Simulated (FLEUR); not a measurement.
**How the volume moves the moments of MnPt**

How does the volume change the magnetic state of MnPt?

Method: PBE; all-electron FLAPW, Dirac cores, scalar-relativistic bands, in FLEUR MaX-R8.1.

## 1. The structure

It takes space group P4/mmm (No. 123, tetragonal). Conventional cell: a = 2.830 Å, b = 2.830 Å, c = 3.660 Å, α = 90.00°, β = 90.00°, γ = 90.00°. Nearest to Mn lie 8 Pt at 2.71 Å and 4 Mn at 2.83 Å. Nearest to Pt lie 8 Mn at 2.71 Å and 4 Pt at 2.83 Å. Farther neighbours are not listed.

Structure file:

```xyz
2
Lattice="2.8300 0.0000 0.0000 0.0000 2.8300 0.0000 0.0000 0.0000 3.6600" Properties=species:S:1:pos:R:3 pbc="T T T"
Mn    0.0000    0.0000    0.0000
Pt    1.4150    1.4150    1.8300
```

## 2. Factor 1, start ferro +

The scan starts at the cell as given.

All lengths change alike; the factor is that of the volume. Atoms keep their fractional places. Spheres, Kmax and the mesh are the same at all points, the spheres being those of the tightest cell. inpgen writes inp.xml from crystal.txt; cutoffs, mixing, functional, smearing and local orbitals are then set in the file. The k list default-1 (kpts.xml, not shown) is a Γ-centred 10×10×10 mesh; where the ranks do not divide the number of points, some are split in two of half the weight.

Contents of inp.xml:

```
<?xml version="1.0" encoding="UTF-8" standalone="no"?>
<fleurInput fleurInputVersion="0.39">
   <comment>
      MnPt
   </comment>
   <calculationSetup>
      <cutoffs Kmax="3.6" Gmax="10.8" GmaxXC="10.8" numbands="0"/>
      <scfLoop itmax="110" minDistance="0.00002" maxIterBroyd="15" imix="Anderson" alpha="0.05" precondParam="0.0" spinf="2.0" sdNocoIR="T"/>
      <coreElectrons ctail="T" frcor="F" kcrel="0" coretail_lmax="0"/>
      <xcFunctional name="pbe" relativisticCorrections="F"/>
      <magnetism jspins="2"/>
      <soc l_soc="F" theta="0.0" phi="0.0" spav="F"/>
      <expertModes spex="0" secvar="F"/>
      <geometryOptimization l_f="F" forcealpha="1.0" forcemix="BFGS" epsdisp="0.00001" epsforce="0.00001"/>
      <ldaU l_linMix="F" mixParam="0.05" spinf="1.0"/>
   </calculationSetup>
   <cell>
      <bzIntegration valenceElectrons="31.0" mode="hist" fermiSmearingEnergy="0.00183747">
         <kPointListSelection listName="default-1"/>
         <xi:include xmlns:xi="http://www.w3.org/2001/XInclude" href="kpts.xml"> </xi:include>
      </bzIntegration>
      <xi:include xmlns:xi="http://www.w3.org/2001/XInclude" href="sym.xml"> </xi:include>
      <bulkLattice scale="1.0">
         <bravaisMatrix>
            <row-1>    5.3479249326179996     0.0000000000000000     0.0000000000000000</row-1>
            <row-2>    0.0000000000000000     5.3479249326179996     0.0000000000000000</row-2>
            <row-3>    0.0000000000000000     0.0000000000000000     6.9163976160359999</row-3>
         </bravaisMatrix>
      </bulkLattice>
   </cell>
   <atomSpecies>
      <species name="Manganese 3.500" element="Mn" atomicNumber="25">
         <mtSphere radius="2.39" gridPoints="791" logIncrement="0.015"/>
         <atomicCutoffs lmax="8" lnonsphr="6"/>
         <electronConfig flipSpins="F">
            <coreConfig>(1s1/2) (2s1/2) (2p1/2) (2p3/2)</coreConfig>
            <valenceConfig>(3s1/2) (3p1/2) (3p3/2) (4s1/2) (3d3/2) (3d5/2)</valenceConfig>
            <stateOccupation state="(3d3/2)" spinUp="1.25" spinDown="0.75"/>
            <stateOccupation state="(3d5/2)" spinUp="3.0" spinDown="0.0"/>
         </electronConfig>
         <energyParameters s="4" p="4" d="3" f="4"/>
         <lo type="SCLO" l="0" n="3" eDeriv="0"/>
         <lo type="SCLO" l="1" n="3" eDeriv="0"/>
      </species>
      <species name="Platinum (Pt)" element="Pt" atomicNumber="78">
         <mtSphere radius="2.39" gridPoints="791" logIncrement="0.017"/>
         <atomicCutoffs lmax="8" lnonsphr="6"/>
         <electronConfig flipSpins="F">
            <coreConfig>(1s1/2) (2s1/2) (2p1/2) (2p3/2) (3s1/2) (3p1/2) (3p3/2) (4s1/2) (3d3/2) (3d5/2) (4p1/2) (4p3/2) (5s1/2) (4d3/2) (4d5/2) (4f5/2) (4f7/2)</coreConfig>
            <valenceConfig>(5p1/2) (5p3/2) (6s1/2) (5d3/2) (5d5/2)</valenceConfig>
            <stateOccupation state="(6s1/2)" spinUp="0.500000" spinDown="0.500000"/>
            <stateOccupation state="(5d3/2)" spinUp="1.800000" spinDown="1.800000"/>
            <stateOccupation state="(5d5/2)" spinUp="2.700000" spinDown="2.700000"/>
         </electronConfig>
         <energyParameters s="6" p="6" d="5" f="5"/>
         <lo type="SCLO" l="1" n="5" eDeriv="0"/>
      </species>
   </atomSpecies>
   <atomGroups>
      <atomGroup species="Manganese 3.500">
         <relPos label="                   1">.0000000000 .0000000000 .0000000000</relPos>
         <force calculate="T" relaxXYZ="TTT"/>
      </atomGroup>
      <atomGroup species="Platinum (Pt)">
         <relPos label="                   2">1.000/2.000 1.000/2.000 1.000/2.000</relPos>
         <force calculate="T" relaxXYZ="TTT"/>
      </atomGroup>
   </atomGroups>
   <output dos="F" band="F" slice="F">
      <bandDOS minEnergy="-.5*Htr" maxEnergy="0.5*Htr" sigma="0.015" storeEVData="T"/>
      <plotting iplot="0" polar="F">
         <plot TwoD="T" vec1="  1.0  0.0  0.0" vec2="  0.0  1.0  0.0" vec3="  0.0  0.0  1.0" zero="  0.0  0.0  0.0" file="plot"/>
      </plotting>
      <moessbauerParams electricFieldGradient="F" isomerShift="F" coreHyperfine="F" valenceHyperfine="F"/>
   </output>
</fleurInput>
```

Contents of crystal.txt:

```
MnPt
&input film=F cartesian=F /
2.83000000000  0.00000000000  0.00000000000
0.00000000000  2.83000000000  0.00000000000
0.00000000000  0.00000000000  3.66000000000
1.8897261246
1.0 1.0 1.0

2
25 0.00000000000  0.00000000000  0.00000000000 : 3.500
78 0.50000000000  0.50000000000  0.50000000000

&kpt div1=10 div2=10 div3=10 gamma=T /
```

On the command line:

```
$ OMP_NUM_THREADS=1 inpgen -f crystal.txt > inpgen.log  # inp.xml is then edited as shown
$ OMP_NUM_THREADS=1 mpirun -n 8 fleur_MPI > fleur.log
```

Output:

```text
Welcome to FLEUR        (www.flapw.de)
      MaX-Release 8.1          (www.max-centre.eu)

 ========== k-point set info ==========
 Selected k-point list: default-1
 k-point list type: mesh
 0 x 0 x 0
 Number of k points: 128

 ------------Calculation Setup---------------------------
 Number of MPI-tasks      :            8
 Number of PE/node        :            8
 Number of OMP-threads    :            1
 k-points in parallel     :            8
 pe's per k-point         :            1
 No of k-point loops      :           16
 Eigenvalue solver        :       lapack
 Number of basis functions:          180
 Approximate size of matrices (H+S) per k-point:         0.000 GB
 --------------------------------------------------------
 Iteration:     1   Distance:      29.63415500 me/bohr^3
 Iteration:     2   Distance:      16.40295195 me/bohr^3
 Iteration:     3   Distance:      11.05251745 me/bohr^3
 Iteration:     4   Distance:       7.99953461 me/bohr^3
 Iteration:     5   Distance:       8.05548130 me/bohr^3
 Iteration:     6   Distance:       8.77719875 me/bohr^3
 Iteration:     7   Distance:       2.61378509 me/bohr^3
 Iteration:     8   Distance:       2.40048623 me/bohr^3
 Iteration:     9   Distance:       0.82266743 me/bohr^3
 Iteration:    10   Distance:       0.52446139 me/bohr^3
 Iteration:    11   Distance:       0.10253299 me/bohr^3
 Iteration:    12   Distance:       0.08173244 me/bohr^3
 Iteration:    13   Distance:       0.03235184 me/bohr^3
 Iteration:    14   Distance:       0.03602456 me/bohr^3
 Iteration:    15   Distance:       0.00567740 me/bohr^3
 Iteration:    16   Distance:       0.00543660 me/bohr^3
 Iteration:    17   Distance:       0.00485634 me/bohr^3
 Iteration:    18   Distance:       0.00120844 me/bohr^3
 Iteration:    19   Distance:       0.00090891 me/bohr^3
 Iteration:    20   Distance:       0.00023856 me/bohr^3
 Iteration:    21   Distance:       0.00009078 me/bohr^3
 Iteration:    22   Distance:       0.00003298 me/bohr^3
 Iteration:    23   Distance:       0.00003212 me/bohr^3
 Iteration:    24   Distance:       0.00000919 me/bohr^3

 ********************************************************************
 Run finished successfully
 Stop message:
   all done
 ********************************************************************

--- out.xml (last complete iteration) ---
<iteration numberForCurrentRun="   24" overallNumber="   24">
         [... left out ...]
         <bandgap value="0.0090291408" units="eV"/>
         <sumValenceSingleParticleEnergies value="-16.9590377744" units="Htr"/>
         <FermiEnergy value="0.4175624859" units="Htr"/>
         <valenceDensity>
            <mtCharges spin="1">
               <mtCharge atomType="1" total="8.7787953" s="1.1828348" p="3.1821102" d="4.3900530" f="0.0183208"/>
               <mtCharge atomType="2" total="7.2733823" s="0.2228686" p="3.1307856" d="3.8982081" f="0.0172222"/>
            </mtCharges>
            <mtCharges spin="2">
               <mtCharge atomType="1" total="4.9878826" s="1.1627237" p="3.1661259" d="0.6386041" f="0.0157535"/>
               <mtCharge atomType="2" total="6.8868344" s="0.2486548" p="3.1519926" d="3.4742683" f="0.0098050"/>
            </mtCharges>
            <spinDependentCharge spin="1" total="17.6155522" interstitial="1.5633746" mtSpheres="16.0521776"/>
            <spinDependentCharge spin="2" total="13.3844478" interstitial="1.5097308" mtSpheres="11.8747171"/>
            <totalCharge value="31.0000000000"/>
         </valenceDensity>
         [... left out ...]
         <magneticMomentsInMTSpheres units="muBohr">
            <globalMagMoment atomType="1" vec="0.00000   0.00000   3.79091"/>
            <localMagMoment atomType="1" vec="0.00000   0.00000   3.79091"/>
            <globalMagMoment atomType="2" vec="0.00000   0.00000   0.38655"/>
            <localMagMoment atomType="2" vec="0.00000   0.00000   0.38655"/>
         </magneticMomentsInMTSpheres>
         [... left out ...]
         <totalEnergy value="   -19605.4065858893" units="Htr">
            <sumOfEigenvalues value="   -11997.8239599303">
               <coreElectrons value="-11980.8649221559"/>
               <valenceElectrons value="-16.9590377744"/>
            </sumOfEigenvalues>
            <densityCoulombPotentialIntegral value="-33746.4164861750"/>
            <densityEffectivePotentialIntegral value="-34282.0139031335"/>
            <chargeDenXCDenIntegral value="-409.7113407696"/>
            <FockExchangeEnergyValence value="0.0000000000"/>
            <FockExchangeEnergyCore value="0.0000000000"/>
         [... left out ...]
            <tkbTimesEntropy value="0.0003087415"/>
            <freeEnergy value="-19605.4068946308"/>
            <extrapolationTo0K value="-19605.4067402601"/>
         </totalEnergy>
         <densityConvergence units="me/bohr^3">
            <chargeDensity spin="1" distance="0.0000057888"/>
            <chargeDensity spin="2" distance="0.0000067522"/>
            <overallChargeDensity distance="0.0000085863"/>
            <spinDensity distance="0.0000091913"/>
         </densityConvergence>
      </iteration>
```

Elapsed: 16 s, on 8 MPI ranks of Arm Neoverse V1, shared host; peak memory 0.36 GiB; 2.1 min of CPU time.

Numbers from this step:

* free energy: -533490.2995 eV
* program's band gap on this mesh (in a metal only a level spacing): 0.009029 eV
* magnetization: 4.231 μB
* final state: ferromagnetic
* largest moment: 3.791 μB

After 24 cycles the largest moment stands at 3.79 μB.

## 3. Factor 1, start antiferro q=(1/2,1/2,0) +-

The k list default-1 (kpts.xml, not shown) is a Γ-centred 5×10×10 mesh.

inp.xml: that of step 2 with these lines changed.

```diff
@@ -17,3 +17,3 @@
    <cell>
-      <bzIntegration valenceElectrons="31.0" mode="hist" fermiSmearingEnergy="0.00183747">
+      <bzIntegration valenceElectrons="62.0" mode="hist" fermiSmearingEnergy="0.00183747">
          <kPointListSelection listName="default-1"/>
@@ -24,4 +24,4 @@
          <bravaisMatrix>
-            <row-1>    5.3479249326179996     0.0000000000000000     0.0000000000000000</row-1>
-            <row-2>    0.0000000000000000     5.3479249326179996     0.0000000000000000</row-2>
+            <row-1>   10.6958498652359992     0.0000000000000000     0.0000000000000000</row-1>
+            <row-2>    5.3479249326179996     5.3479249326179996     0.0000000000000000</row-2>
             <row-3>    0.0000000000000000     0.0000000000000000     6.9163976160359999</row-3>
@@ -39,2 +39,15 @@
             <stateOccupation state="(3d5/2)" spinUp="3.0" spinDown="0.0"/>
+         </electronConfig>
+         <energyParameters s="4" p="4" d="3" f="4"/>
+         <lo type="SCLO" l="0" n="3" eDeriv="0"/>
+         <lo type="SCLO" l="1" n="3" eDeriv="0"/>
+      </species>
+      <species name="Manganese -3.500" element="Mn" atomicNumber="25">
+         <mtSphere radius="2.39" gridPoints="791" logIncrement="0.015"/>
+         <atomicCutoffs lmax="8" lnonsphr="6"/>
+         <electronConfig flipSpins="F">
+            <coreConfig>(1s1/2) (2s1/2) (2p1/2) (2p3/2)</coreConfig>
+            <valenceConfig>(3s1/2) (3p1/2) (3p3/2) (4s1/2) (3d3/2) (3d5/2)</valenceConfig>
+            <stateOccupation state="(3d3/2)" spinUp="0.75" spinDown="1.25"/>
+            <stateOccupation state="(3d5/2)" spinUp="0.0" spinDown="3.0"/>
          </electronConfig>
@@ -63,4 +76,9 @@
       </atomGroup>
+      <atomGroup species="Manganese -3.500">
+         <relPos label="                   2">1.000/2.000 .0000000000 .0000000000</relPos>
+         <force calculate="T" relaxXYZ="TTT"/>
+      </atomGroup>
       <atomGroup species="Platinum (Pt)">
-         <relPos label="                   2">1.000/2.000 1.000/2.000 1.000/2.000</relPos>
+         <relPos label="                   3">.0000000000 1.000/2.000 1.000/2.000</relPos>
+         <relPos label="                   4">1.000/2.000 1.000/2.000 1.000/2.000</relPos>
          <force calculate="T" relaxXYZ="TTT"/>
```

Contents of crystal.txt:

```
MnPt
&input film=F cartesian=F /
5.66000000000  0.00000000000  0.00000000000
2.83000000000  2.83000000000  0.00000000000
0.00000000000  0.00000000000  3.66000000000
1.8897261246
1.0 1.0 1.0

4
25 0.00000000000  0.00000000000  0.00000000000 : 3.500
25 0.50000000000  0.00000000000  0.00000000000 : -3.500
78 0.00000000000  0.50000000000  0.50000000000
78 0.50000000000  0.50000000000  0.50000000000

&kpt div1=5 div2=10 div3=10 gamma=T /
```

Output:

```text
[banner, memory and clock lines left out]
Welcome to FLEUR        (www.flapw.de)
      MaX-Release 8.1          (www.max-centre.eu)

 ========== k-point set info ==========
 Selected k-point list: default-1
 k-point list type: mesh
 0 x 0 x 0
 Number of k points: 112

 [... set-up left out ...]
 Iteration:     1   Distance:      25.10840309 me/bohr^3
 Iteration:     2   Distance:      15.83708316 me/bohr^3
 Iteration:     3   Distance:      10.95891813 me/bohr^3
 Iteration:     4   Distance:       6.97384592 me/bohr^3
 Iteration:     5   Distance:       5.48765839 me/bohr^3
 Iteration:     6   Distance:       3.98716692 me/bohr^3
 Iteration:     7   Distance:       1.89706066 me/bohr^3
 Iteration:     8   Distance:       0.59811831 me/bohr^3
[... lines left out ...]
 Iteration:    19   Distance:       0.00022152 me/bohr^3
 Iteration:    20   Distance:       0.00018117 me/bohr^3
 Iteration:    21   Distance:       0.00007537 me/bohr^3
 Iteration:    22   Distance:       0.00003109 me/bohr^3
 Iteration:    23   Distance:       0.00002301 me/bohr^3
 Iteration:    24   Distance:       0.00000714 me/bohr^3

 ********************************************************************
 Run finished successfully
 Stop message:
   all done
 ********************************************************************

--- out.xml (last complete iteration) ---
<iteration numberForCurrentRun="   24" overallNumber="   24">
         [... left out ...]
         <bandgap value="-0.0000000015" units="eV"/>
         <sumValenceSingleParticleEnergies value="-34.1425172325" units="Htr"/>
         <FermiEnergy value="0.4365533436" units="Htr"/>
         [... left out ...]
         <magneticMomentsInMTSpheres units="muBohr">
            <globalMagMoment atomType="1" vec="0.00000   0.00000   3.73532"/>
            <globalMagMoment atomType="2" vec="0.00000   0.00000  -3.73532"/>
            <globalMagMoment atomType="3" vec="0.00000   0.00000   0.00000"/>
         </magneticMomentsInMTSpheres>
         [... left out ...]
         <totalEnergy value="   -39210.8383423646" units="Htr">
            <sumOfEigenvalues value="   -23996.0873086524">
               <coreElectrons value="-23961.9447914200"/>
               <valenceElectrons value="-34.1425172325"/>
            </sumOfEigenvalues>
         [... left out ...]
            <freeEnergy value="-39210.8385255010"/>
            <extrapolationTo0K value="-39210.8384339328"/>
         </totalEnergy>
         <densityConvergence units="me/bohr^3">
            <chargeDensity spin="1" distance="0.0000047575"/>
            <chargeDensity spin="2" distance="0.0000047114"/>
            <overallChargeDensity distance="0.0000062153"/>
            <spinDensity distance="0.0000071436"/>
         </densityConvergence>
      </iteration>
```

Elapsed: 49 s, on 8 MPI ranks; peak memory 0.51 GiB; 6.5 min of CPU time.

Spin moment in the muffin-tin sphere by atom:

| atom | spin moment in the muffin-tin sphere (μB) |
| --- | --- |
| Mn1 | 3.74 |
| Mn2 | -3.74 |
| Pt3 | 0.00 |
| Pt4 | 0.00 |

This step gave:

| Quantity | Value |
| --- | --- |
| free energy | -1066981.2721 eV |
| magnetization | 0 μB |
| final state | antiferromagnetic |

After 24 cycles the largest moment stands at 3.74 μB.

(Part 1 of 2 ends here.)

[Logs and program files are shortened in this print: banners, set-up blocks, solver, clock and traceback lines can be left out without a mark of their own.]

[Logs are printed without paths, hosts, clocks, repeated set-up lines and the standing remarks that a program may print on its own settings, such as how far it seeks lower states.]

[Hosts, paths, dates, database ids (printed as entryN), source tags and the programs' standing remarks are cut or masked in the printed files.]

[Where a cell is said to come from a database of computed structures, the database is the Materials Project.]
